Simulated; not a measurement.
# Phonon-limited resistivity of Te2Pt (P-3m1), part 2 of 3

Question: is the lattice of Te2Pt (P-3m1) stable, and if so, what are its coupling constant and resistivity?

DFT PBE, scalar-relativistic, plane waves, PAW.

So far. Step 2 (Rough relaxation): The largest force is now 0.016 eV/Å and the largest stress component 0.16 GPa.

### 3. Relaxation

Lattice constant and positions set the bands and the force constants, so the cell is relaxed first.

File input.yaml:

```yaml
crystal:
  lattice:
    - [4.0888072584, 0.0, 0.0]
    - [-2.0444036292, 3.5410109569, 0.0]
    - [0.0, 0.0, 5.3910612778]
  atoms:
    - { symbol: Te, position: [0.3333333333, 0.6666666667, 0.2526604043] }
    - { symbol: Te, position: [0.6666666667, 0.3333333333, 0.7473395957] }
    - { symbol: Pt, position: [0.0, 0.0, 0.0] }
kpoints:
  mp_grid: { grid: [9, 9, 6] }
hamiltonian:
  xc: pbe
scf:
  occupations: { method: gaussian, width: 0.1 }
output:
  forces: true
  stress: true
  eigenvalues: true
  write_density: true
  write_potential: true
  elf: true
  volumetric_format: npy
relax:
  adjacent_minimum: "off"
  f_tol: 0.005
  max_steps: 80
  cell: { stress_tol: 0.05 }
```

Command:

```sh
$ dft run input.yaml --threads 8 --pin off --max-ram 16384MiB --backend cpu --events-out ev --progress --plain --runs-dir out
```

Numbers of over 12 decimals in the logs are rounded to 6 here.

What it wrote:

```text
[the first part of the log is left out]
  E_vxc        = -511.639856  (∫ρ·V_xc dr)
  E_paw        = -18779.100247  (= ΣΔE_a)
  E_vpaw       = -1049.263636  (= ΣTr[D̂ρ^β])
  E_aug_tail   = -0.000118  (compensation charges beyond the density's cutoff)
  E_ewald      = -5540.311198
  E_smearing   = -0.006758  (= −TS)
  E_closure    = -0.000000  (closes the sum)
  Σ components = -26484.103283   (vs F -26484.103283, Δ=0.00e0)
--- Forces (eV/Å), atoms counted from 1 ---
  atom   1  Te    -0.00000000     0.00000000     0.00011405
  atom   2  Te     0.00000000     0.00000000    -0.00011405
  atom   3  Pt     0.00000000     0.00000000     0.00000000
  max |Σ_I F_I| component: 4.21e-30 eV/Å
--- Stress (GPa, compression-positive) ---
        0.001991      -0.000000       0.000000
       -0.000000       0.001991       0.000000
        0.000000       0.000000       0.002631
  P = ⅓ Tr σ = 0.0022 GPa (0.022 kbar)
--- Band table (eV; the first three rows and the last of 62) ---
[...]
--- Relaxed structure (5 steps of the walk, 4 accepted, 1 SCFs on fresh bases) ---
[...]
cell:  # Å, volume = 77.6084 Å³
    - [4.091376, 0, -1.9175360125992933e-18]
    - [-2.045688, 3.543236, 9.5876800629965e-19]
    - [-2.5282566511665455e-18, 0, 5.353515]
  atoms:
    - { symbol: Te, position: [0.333333, 0.666667, 0.254336] }
    - { symbol: Te, position: [0.666667, 0.333333, 0.745664] }
    - { symbol: Pt, position: [0, 0, 0] }
```

Elapsed: 7 s, on 8 threads of Arm Neoverse V2, shared host; peak memory 0.54 GiB; 50 s of CPU time.

The steps of the relaxation:

| step | energy less that of the first step (eV) | largest force component (eV/Å) | pressure (GPa) | volume (Å³) |
| --- | --- | --- | --- | --- |
| 1 | 0.0000 | 0.0193 | -0.03 | 78.05 |
| 2 | 0.0004 | 0.0791 | -0.06 | 77.39 |
| 3 | -0.0003 | 0.0008 | -0.02 | 77.82 |
| 4 | -0.0004 | 0.0044 | -0.01 | 77.72 |
| 5 | -0.0005 | 0.0001 | 0.00 | 77.61 |
| 6 | -0.0004 | 0.0001 | 0.00 | 77.61 |

The log counts 1 steps on a newly chosen plane-wave basis, not all of them marked here; energy and pressure can jump at such steps. Relaxation step 2 was tried and not accepted.

```csv
"conventional cell, symmetrised",before,after,change
a (Å),4.089,4.091,+0.1 %
b (Å),4.089,4.091,+0.1 %
c (Å),5.391,5.354,-0.7 %
volume (Å³/atom),26.02,25.87,-0.6 %
```

Final coordinates:

```
Te Pt
1.0
     4.09138    0.00000    0.00000
    -2.04569    3.54324    0.00000
     0.00000    0.00000    5.35352
Te Pt
2 1
Direct
  0.33333 0.66667 0.25434
  0.66667 0.33333 0.74566
  0.00000 0.00000 0.00000
```

This step gave:

- pressure: 0.002204 GPa
- volume per atom: 25.87 Å³

Electrostatic potential energy in the ac plane at fractional y = 0.333, with atoms of Te within 0.2 Å of it. With pseudopotentials it is smooth inside the atoms' cores, unlike the true potential.

Ten even steps from '0' (-7 eV) to '9' (42 eV), each cell a mean:
```
33333433211233
33333321000023
34444310465102
34444302999502
34444302999601
44444301798302
44444320021013
44444432000134
44444443333344
44444444444444
44334444444444
33333444444444
33233344444444
33233344444444
33333444444444
33333444444444
33333444444444
33333444333444
```
Columns run along a (4.1 Å; values clipped at the 3rd and 97th percentile), rows up along c (5.4 Å). Atoms in or near the plane, at fractional coordinates: Te at (0.67, 0.75).

ELF in the ac plane at fractional y = 0.333, with atoms of Te within 0.2 Å of it. It is the smooth field of the valence electrons, not physical close to the nuclei.

Values, 18 rows by 14 columns, each cell a mean:
```
0.28 0.28 0.30 0.29 0.28 0.32 0.42 0.45 0.42 0.40 0.42 0.45 0.43 0.36
0.33 0.28 0.29 0.28 0.31 0.42 0.51 0.47 0.41 0.38 0.40 0.44 0.51 0.47
0.41 0.29 0.26 0.27 0.37 0.52 0.51 0.41 0.22 0.14 0.19 0.34 0.49 0.54
0.46 0.29 0.21 0.24 0.41 0.54 0.48 0.32 0.06 0.05 0.04 0.20 0.46 0.54
0.46 0.25 0.14 0.18 0.40 0.54 0.48 0.30 0.03 0.12 0.02 0.17 0.46 0.53
0.43 0.20 0.09 0.13 0.36 0.54 0.52 0.41 0.13 0.06 0.10 0.30 0.51 0.56
0.32 0.12 0.06 0.08 0.26 0.50 0.59 0.55 0.44 0.36 0.42 0.52 0.59 0.57
0.20 0.09 0.06 0.07 0.16 0.36 0.60 0.64 0.60 0.58 0.59 0.62 0.62 0.48
0.14 0.14 0.17 0.15 0.14 0.18 0.39 0.57 0.68 0.70 0.69 0.63 0.44 0.25
0.20 0.30 0.37 0.34 0.22 0.16 0.19 0.31 0.48 0.55 0.50 0.38 0.21 0.16
0.38 0.51 0.56 0.54 0.42 0.27 0.13 0.11 0.14 0.17 0.15 0.11 0.12 0.20
0.49 0.57 0.59 0.58 0.52 0.37 0.17 0.08 0.05 0.05 0.05 0.06 0.14 0.29
0.53 0.58 0.59 0.58 0.55 0.44 0.22 0.09 0.03 0.03 0.03 0.06 0.18 0.36
0.53 0.58 0.60 0.59 0.55 0.45 0.24 0.10 0.03 0.02 0.03 0.06 0.19 0.37
0.49 0.57 0.59 0.58 0.52 0.40 0.22 0.11 0.04 0.02 0.03 0.07 0.19 0.33
0.41 0.48 0.50 0.49 0.43 0.34 0.20 0.11 0.06 0.04 0.05 0.08 0.17 0.28
0.31 0.34 0.35 0.34 0.32 0.27 0.20 0.16 0.14 0.14 0.14 0.15 0.19 0.24
0.28 0.29 0.30 0.30 0.28 0.26 0.26 0.27 0.30 0.30 0.30 0.29 0.26 0.26
```
Columns run along a (4.1 Å), rows up along c (5.4 Å). Atoms in or near the plane, at fractional coordinates: Te at (0.67, 0.75).

Valence density in the ac plane at fractional y = 0.333, with atoms of Te within 0.2 Å of it. It is the smooth field of the valence electrons, not physical close to the nuclei.

Values in e/Å³, 18 rows by 14 columns, each cell a mean:
```
 0  0  0  0  0  0  0  0  0  0  0  0  0  0
 0  0  0  0  0  0  0  1  1  1  1  1  0  0
 0  0  0  0  0  0  1  1  4  6  5  2  1  0
 0  0  0  0  0  0  1  3  9 13 11  5  1  0
 0  0  0  0  0  0  1  3 11 16 13  6  1  0
 0  0  0  0  0  0  1  2  7 10  8  3  1  0
 0  0  0  0  0  0  0  1  2  3  2  1  0  0
 0  0  0  0  0  0  0  0  1  1  1  0  0  0
 0  0  0  0  0  0  0  0  0  0  0  0  0  0
 0  0  0  0  0  0  0  0  0  0  0  0  0  0
 0  0  0  0  0  0  0  0  0  0  0  0  0  0
 0  0  0  0  0  0  0  0  0  0  0  0  0  0
 0  0  0  0  0  0  0  0  0  0  0  0  0  0
 0  0  0  0  0  0  0  0  0  0  0  0  0  0
 0  0  0  0  0  0  0  0  0  0  0  0  0  0
 0  0  0  0  0  0  0  0  0  0  0  0  0  0
 0  0  0  0  0  0  0  0  0  0  0  0  0  0
 0  0  0  0  0  0  0  0  0  0  0  0  0  0
```
Columns run along a (4.1 Å), rows up along c (5.4 Å). Atoms in or near the plane, at fractional coordinates: Te at (0.67, 0.75).

The largest force is now 1.1e-4 eV/Å and the largest stress component 0.0026 GPa.

### 4. Tight relaxation

Phonons are second derivatives about the minimum, so the remaining forces must be small: the thresholds are tightened.

File input.yaml:

```yaml
crystal:
  lattice:
    - [4.0913762852, 0.0, 0.0]
    - [-2.0456881426, 3.5432357994, 0.0]
    - [0.0, 0.0, 5.3535152683]
  atoms:
    - { symbol: Te, position: [0.3333333333, 0.6666666667, 0.2543355883] }
    - { symbol: Te, position: [0.6666666667, 0.3333333333, 0.7456644117] }
    - { symbol: Pt, position: [0.0, 0.0, 0.0] }
kpoints:
  mp_grid: { grid: [9, 9, 6] }
hamiltonian:
  xc: pbe
scf:
  occupations: { method: methfessel_paxton, width: 0.2 }
output:
  forces: true
  stress: true
  eigenvalues: true
relax:
  adjacent_minimum: "off"
  f_tol: 0.001
  max_steps: 60
  cell: { stress_tol: 0.01 }
```

What it wrote:

```text
[the first part of the log is left out]
  E_vxc        = -511.641933  (∫ρ·V_xc dr)
  E_paw        = -18779.098701  (= ΣΔE_a)
  E_vpaw       = -1049.261858  (= ΣTr[D̂ρ^β])
  E_aug_tail   = -0.000119  (compensation charges beyond the density's cutoff)
  E_ewald      = -5539.589901
  E_smearing   = -0.000944  (= −TS)
  E_closure    = 0.000000  (closes the sum)
  Σ components = -26484.100535   (vs F -26484.100535, Δ=0.00e0)
--- Forces (eV/Å), atoms counted from 1 ---
  atom   1  Te    -0.00000000    -0.00000000     0.00008611
[...]
-0.000000       0.001675      -0.000000
        0.000000      -0.000000      -0.001803
  P = ⅓ Tr σ = 0.0005 GPa (0.005 kbar)
--- Band table (eV; the first three rows and the last of 62) ---
[...]
--- Relaxed structure (3 steps of the walk, 2 accepted, 1 SCFs on fresh bases) ---
[...]
cell:  # Å, volume = 77.6200 Å³
    - [4.091717, 0.0, 0.0]
    - [-2.045859, 3.543531, 0]
    - [0.0, 0, 5.353422]
  atoms:
    - { symbol: Te, position: [0.333333, 0.666667, 0.254241] }
    - { symbol: Te, position: [0.666667, 0.333333, 0.745759] }
    - { symbol: Pt, position: [0, 0, 0] }
```

Elapsed: 4.3 s, on 8 threads; peak memory 0.54 GiB; 30 s of CPU time.

Little changed from the start: no atom moved by 0.005 Å and no cell edge by 0.1 %.

Numbers from this step:

```yaml
pressure: 5.16e-4 GPa
```

The largest force is now 8.6e-5 eV/Å and the largest stress component 0.0018 GPa, small enough for phonons.

### 5. Phonons by linear response: q 2×2×2, k 4×4×4

Couplings are defined for a stable lattice alone, so phonons come first.

File input.yaml:

```yaml
crystal:
  lattice:
    - [4.0917174403, 0.0, 0.0]
    - [-2.0458587201, 3.5435312484, 0.0]
    - [0.0, 0.0, 5.3534220136]
  atoms:
    - { symbol: Te, position: [0.3333333333, 0.6666666667, 0.2542407917] }
    - { symbol: Te, position: [0.6666666667, 0.3333333333, 0.7457592083] }
    - { symbol: Pt, position: [0.0, 0.0, 0.0] }
kpoints:
  mp_grid: { grid: [4, 4, 4] }
hamiltonian:
  xc: pbe
scf:
  occupations: { method: methfessel_paxton, width: 0.2 }
output:
  eigenvalues: true
phonons:
  method: dfpt
  qmesh: [2, 2, 2]
  temperatures: { t_max: 1000, t_step: 50 }
  qpath:
    path:
      - [[0.0, 0.0, 0.0], [0.5, 0.0, 0.0], [0.33333333, 0.33333333, 0.0], [0.0, 0.0, 0.0], [0.0, 0.0, 0.5], [0.5, 0.0, 0.5], [0.33333333, 0.33333333, 0.5], [0.0, 0.0, 0.5]]
      - [[0.5, 0.0, 0.5], [0.5, 0.0, 0.0]]
      - [[0.33333333, 0.33333333, 0.5], [0.33333333, 0.33333333, 0.0]]
    npoints: 10
```

What it wrote:

```text
Warning: phonons: the dynamical matrix that this run interpolates holds no multipole term above the dipole-dipole one, and a site of this crystal is no centre of inversion, so its interpolated transverse optical and acoustic branches and sound speeds can stay off near Gamma, and the density of states and the thermodynamics with them. What a run solves at a wave vector of phonons.qpoints, Gamma apart, where the deck admits one, is free of this, and under fd what a larger phonons.supercell samples
[...]
Crystal: 3 atoms, lattice volume = 77.620 Å³
Basis set: ecut = 420 eV, 1553 PW (Γ), exchange–correlation on 60×60×72 points (8 copies of the dense FFT grid, shifted against one another)
Bands: 30, of which v1, the nominal top of the filled ones, is band 25 counted from 1 (24 counted from 0)
Symmetry: 12 space group operations
k-points: 13 of 64
[...]
SCF iter   1: F=—  HF=-26484.124759 eV  |F-HF|=—  |Δ(HF+E_count)|=         —  Δρ=3.62e-3  dr2=1.22e-2  ethr=1.77e-3  ⟨swp⟩=6.1  Hψ=1623  notcnv=0
[...]
SCF iter   9: F=-26484.121999 eV  HF=-26484.121999 eV  |F-HF|=3.64e-12  |Δ(HF+E_count)|=  1.09e-11  S|Δr|=    0.00e0  Δρ=3.46e-8  dr2=9.61e-13  ethr=1.00e-12  ⟨swp⟩=8.6  Hψ=1969  notcnv=0
SCF 1 converged in 9 iterations: F = -26484.121999 eV  dr2 = 9.61e-13
[...]
SCF iter   1: F=—  HF=-26484.122001 eV  |F-HF|=—  |Δ(HF+E_count)|=         —  Δρ=5.71e-7  dr2=4.09e-10  ethr=1.77e-7  ⟨swp⟩=3.8  Hψ=2629  notcnv=0
eigensolver tolerance schedule: the retry pair's looser diagonalisation over-reported the residual by 216492.34 of it (diagonalisation noise at an unbounded share of the residual, at the tolerance the schedule requests for it); recorded, not acted on — ethr = c·dr2/N_el stays at c = 1.0e-1
[...]
SCF iter   2: F=—  HF=-26484.121999 eV  |F-HF|=—  |Δ(HF+E_count)|=   1.50e-6  S|Δr|=    0.00e0  Δρ=6.86e-7  dr2=6.92e-10  ethr=1.00e-12  ⟨swp⟩=4.0  Hψ=1147  notcnv=0
[...]
SCF iter   7: F=-26484.121999 eV  HF=-26484.121999 eV  |F-HF|=3.64e-12  |Δ(HF+E_count)|=  3.64e-12  S|Δr|=    0.00e0  Δρ=2.87e-8  dr2=1.11e-12  ethr=1.00e-12  ⟨swp⟩=2.5  Hψ=1058  notcnv=0
SCF 2 converged in 7 iterations: F = -26484.121999 eV  dr2 = 1.11e-12
phonons: the bands overlap, so this run is a metal and interpolates without the dipole-dipole term. If the crystal is really an insulator or semiconductor, its LO-TO splitting is missing
NSCF: frozen V_eff on 13 k-points
[...]
DFPT response loops at q = (0, 0, 0) (fractional): preconditioner auto → Kerker (q_TF=auto, 2.535 Å⁻¹) (partly filled bands, converged f_vac=0.018); β = 1.00, the filter's whole step (`scf.mixing.beta` (0.50) is not read by the response loops under this deck's `scf.mixing.preconditioner`; to damp them name `kerker` or `kerker_dos`, under which they read `scf.mixing.beta`, and type it under 1.00, their step now; both keys bind the ground state too); Broyden in place of MSR1
[...]
SCF converged after 9 iterations
Stability not checked: this state was not tested for a lower state beside it, because cold or Methfessel-Paxton smearing, or corrected tetrahedra, fill the levels in a way that the test cannot read (fill_not_monotonic; see scf.lower_state_search)
Free energy (F): -26484.121999 eV
[...]
Internal energy: -26484.122619 eV  (E = F + TS)
E sigma→0 (E₀):  -26484.122154 eV
Entropy (-TS):   0.000619 eV (0.206 meV/atom)
Fermi energy:    12.773706 eV
[...]
--- Band table (eV; the first three rows and the last of 13) ---
  k-point 0: bands = [... 21 lower, 10.1581, 12.2298, 12.2298, 13.7693, 13.7693, 14.0203, 15.5978, 16.6638, ... 1 higher]
  k-point 1: bands = [... 21 lower, 10.2267, 11.8992, 11.8992, 12.6876, 14.2855, 14.2855, 16.0716, 17.5705, ... 1 higher]
  k-point 2: bands = [... 21 lower, 10.5198, 11.2126, 11.6478, 11.6478, 14.7984, 14.7984, 16.8597, 17.8532, ... 1 higher]
  k-point 12: bands = [... 21 lower, 9.4748, 9.9696, 10.1133, 10.6094, 14.4180, 14.6007, 17.5218, 18.4778, ... 1 higher]
--- Phonons (Γ-DFPT): 4 representative perturbations + reference (Σ response iterations 12) ---
  ASR residual: 1.962e-5 → 0.000e0 eV/Å²; symmetrization residual: 4.928e-5 eV/Å²
  ASR residual per site (eV/Å²): 1.92e-5 1.92e-5 1.96e-5
  Γ frequencies (cm⁻¹): 0.00 0.00 0.00 101.73 101.73 141.85 154.11 159.35 159.35
--- Phonons (arbitrary-q DFPT): 4 irreducible q on the 2×2×2 mesh ---
  q = [0.0000, 0.0000, 0.0000] (star 1, of the zone-centre solve; hermiticity 9.55e-6, symmetrization 1.85e-10): -0.00 -0.00 0.00 101.73 101.73 141.85 154.11 159.35 159.35
  q = [0.0000, 0.0000, -0.5000] (star 1, 4 solved perturbations in 74 linear systems a pass and spin channel, the states on 24 of 64 k-point pairs; hermiticity 7.57e-5, symmetrization 3.71e-5): 30.71 30.71 43.57 115.16 115.16 141.85 161.05 166.17 166.17
  q = [0.0000, -0.5000, 0.0000] (star 3, 6 solved perturbations on 24 of 64 k-point pairs; hermiticity 7.70e-6, symmetrization 2.12e-10): 61.44 75.31 98.75 106.84 111.55 140.36 146.31 154.61 162.27
[...]
sum rule: each row above includes the acoustic sum rule's correction from the zone centre's row sums; it moved no ω² by more than (0.20 cm⁻¹)²
  mesh force constants: q→R imaginary residual 2.30e-17; ASR residual 1.962e-5 → 0.000e0 eV/Å²; symmetrization residual 7.105e-15 eV/Å²
  interpolated dispersion: 93 rows × 9 modes
  density of states and harmonic sums: on the 18×18×12 q-mesh, interpolated from the force constants of a 2×2×2 supercell (no non-analytic term)
  largest difference from the sums on the solved wave vectors: F 1.01e-1 eV, S 1.33e-4 and C_V 3.22e-5 eV/K
  zero-point energy: 0.063765 eV/cell   skipped modes (ω ≤ 0): 3   left out of the sums: 8.57e-5 of the cell's modes: C_V's classical limit lies that fraction below 3 k_B per atom; for a crystal, a wire or a layer, F and S can be off by more, and a phonons.interpolated_qmesh denser along its periods is the remedy for the sampling
```

The job ended after 19 s (8 threads; peak memory 0.65 GiB; 2.2 min of CPU time).

Reading the cycles: dr2 is the Hartree energy of the density residual (eV), the measure of convergence; HF is the Harris–Foulkes estimate of the energy, which meets the free energy F at convergence.

This step gave:

```yaml
zero_point_energy: 0.06377 eV/cell
share_of_imaginary_modes_in_the_plain_interpolation_between_solved_wavevectors: 0
highest_frequency_solved_or_plainly_interpolated: 166.2 cm⁻¹
debye_temperature_second_moment: 225 K
```

Solved on the 2×2×2 mesh alone; all other wavevectors are interpolated. Phonon branches along the path, in cm⁻¹:

```csv
point,branch 1,branch 2,branch 3,branch 4,branch 5,branch 6,branch 7,branch 8,branch 9
Γ,0,0,0,102,102,142,154,159,159
halfway,36,37,70,109,120,137,148,158,159
M,61,75,99,107,112,140,146,155,162
halfway,75,75,102,108,109,138,148,154,161
K,77,97,97,106,106,135,149,157,157
halfway,42,49,75,114,118,136,148,156,160
Γ,0,0,0,102,102,142,154,159,159
halfway,22,22,31,109,109,142,158,163,163
A,31,31,44,115,115,142,161,166,166
halfway,44,47,73,111,129,137,152,163,164
L,64,68,95,109,115,144,149,155,160
halfway,66,82,101,108,113,144,146,151,159
H,71,104,104,106,106,138,145,153,153
halfway,48,55,78,113,127,136,151,161,163
A,31,31,44,115,115,142,161,166,166
jump to L,64,68,95,109,115,144,149,155,160
halfway,65,70,101,104,113,143,147,155,161
M,61,75,99,107,112,140,146,155,162
jump to H,71,104,104,106,106,138,145,153,153
halfway,74,100,100,106,106,136,147,155,155
K,77,97,97,106,106,135,149,157,157
```

The phonon branches as a text plot (rows in cm⁻¹):

```
    163 |*  ********  ***** ****************     ***********
    156 |************************   *** ********** *** **********
    149 |  ****************            ******* ****    ***** ****
    142 |***   ***        ***********   *********   *********
    135 |   ***   ********           ***         ***        *****
    128 |                            ***          **
    121 |   ***          *          *   **       *  **
    114 |  *   ***    *****     *******   ***   ************
    107 |**************   *** **       * *******       **********
    100 |*     **** ***     **          ** *** **       **** ****
     93 |     *     ** *               *  *            *
     86 |          *    *                   *   **
     79 |    *  ** ****  *                        *            **
     72 |   *  *  *   **              *   ** ***         ******
     65 |       **     *             *  *****   ** *   *****
     58 |     **        *              **         * *
     50 |     *          **         * *          **
     43 |  * *           *       ******            ****
     36 |   *              *    *  ***              ***
     29 | *               *      ***                  *
     22 |  *               *   **
     15 |***              * * **
      8 |**                ** *
      1 |*                  **
         Γ      M   K        Γ    A       L   H       A|L  M|H  K
```

Lowest modes at the softest wavevector of the mesh. Modes at q = (0.000, 0.000, 0.500), with each element's share of the kinetic energy:

```
mode  frequency (cm⁻¹)  Te %  Pt %
   1              30.7    55    45
   2              30.7    55    45
   3              43.6    54    46
   4             115.2   100     0
   5             115.2   100     0
   6             141.9   100     0
```

Displacements in mode 2 (30.7 cm⁻¹), the largest set to 1, in the home cell:
```
Te1  0.31  0.96  0.00
Te2 -0.31 -0.96  0.00
Pt3  0.33  1.00  0.00
```

Displacements in mode 3 (43.6 cm⁻¹), the largest set to 1, in the home cell:
```
Te1  0.00  0.00  0.94
Te2  0.00  0.00 -0.94
Pt3  0.00  0.00  1.00
```

Among the solved wavevectors the lowest mode, translations apart, is 30.7 cm⁻¹, so these are real on this k mesh.

[end of part 2 of 3]

[Logs are printed without paths, hosts, clocks, repeated set-up lines and the standing remarks that a program may print on its own settings, such as how far it seeks lower states.]

[Hosts, paths, dates, database ids (printed as entryN), source tags and the programs' standing remarks are cut or masked in the printed files.]
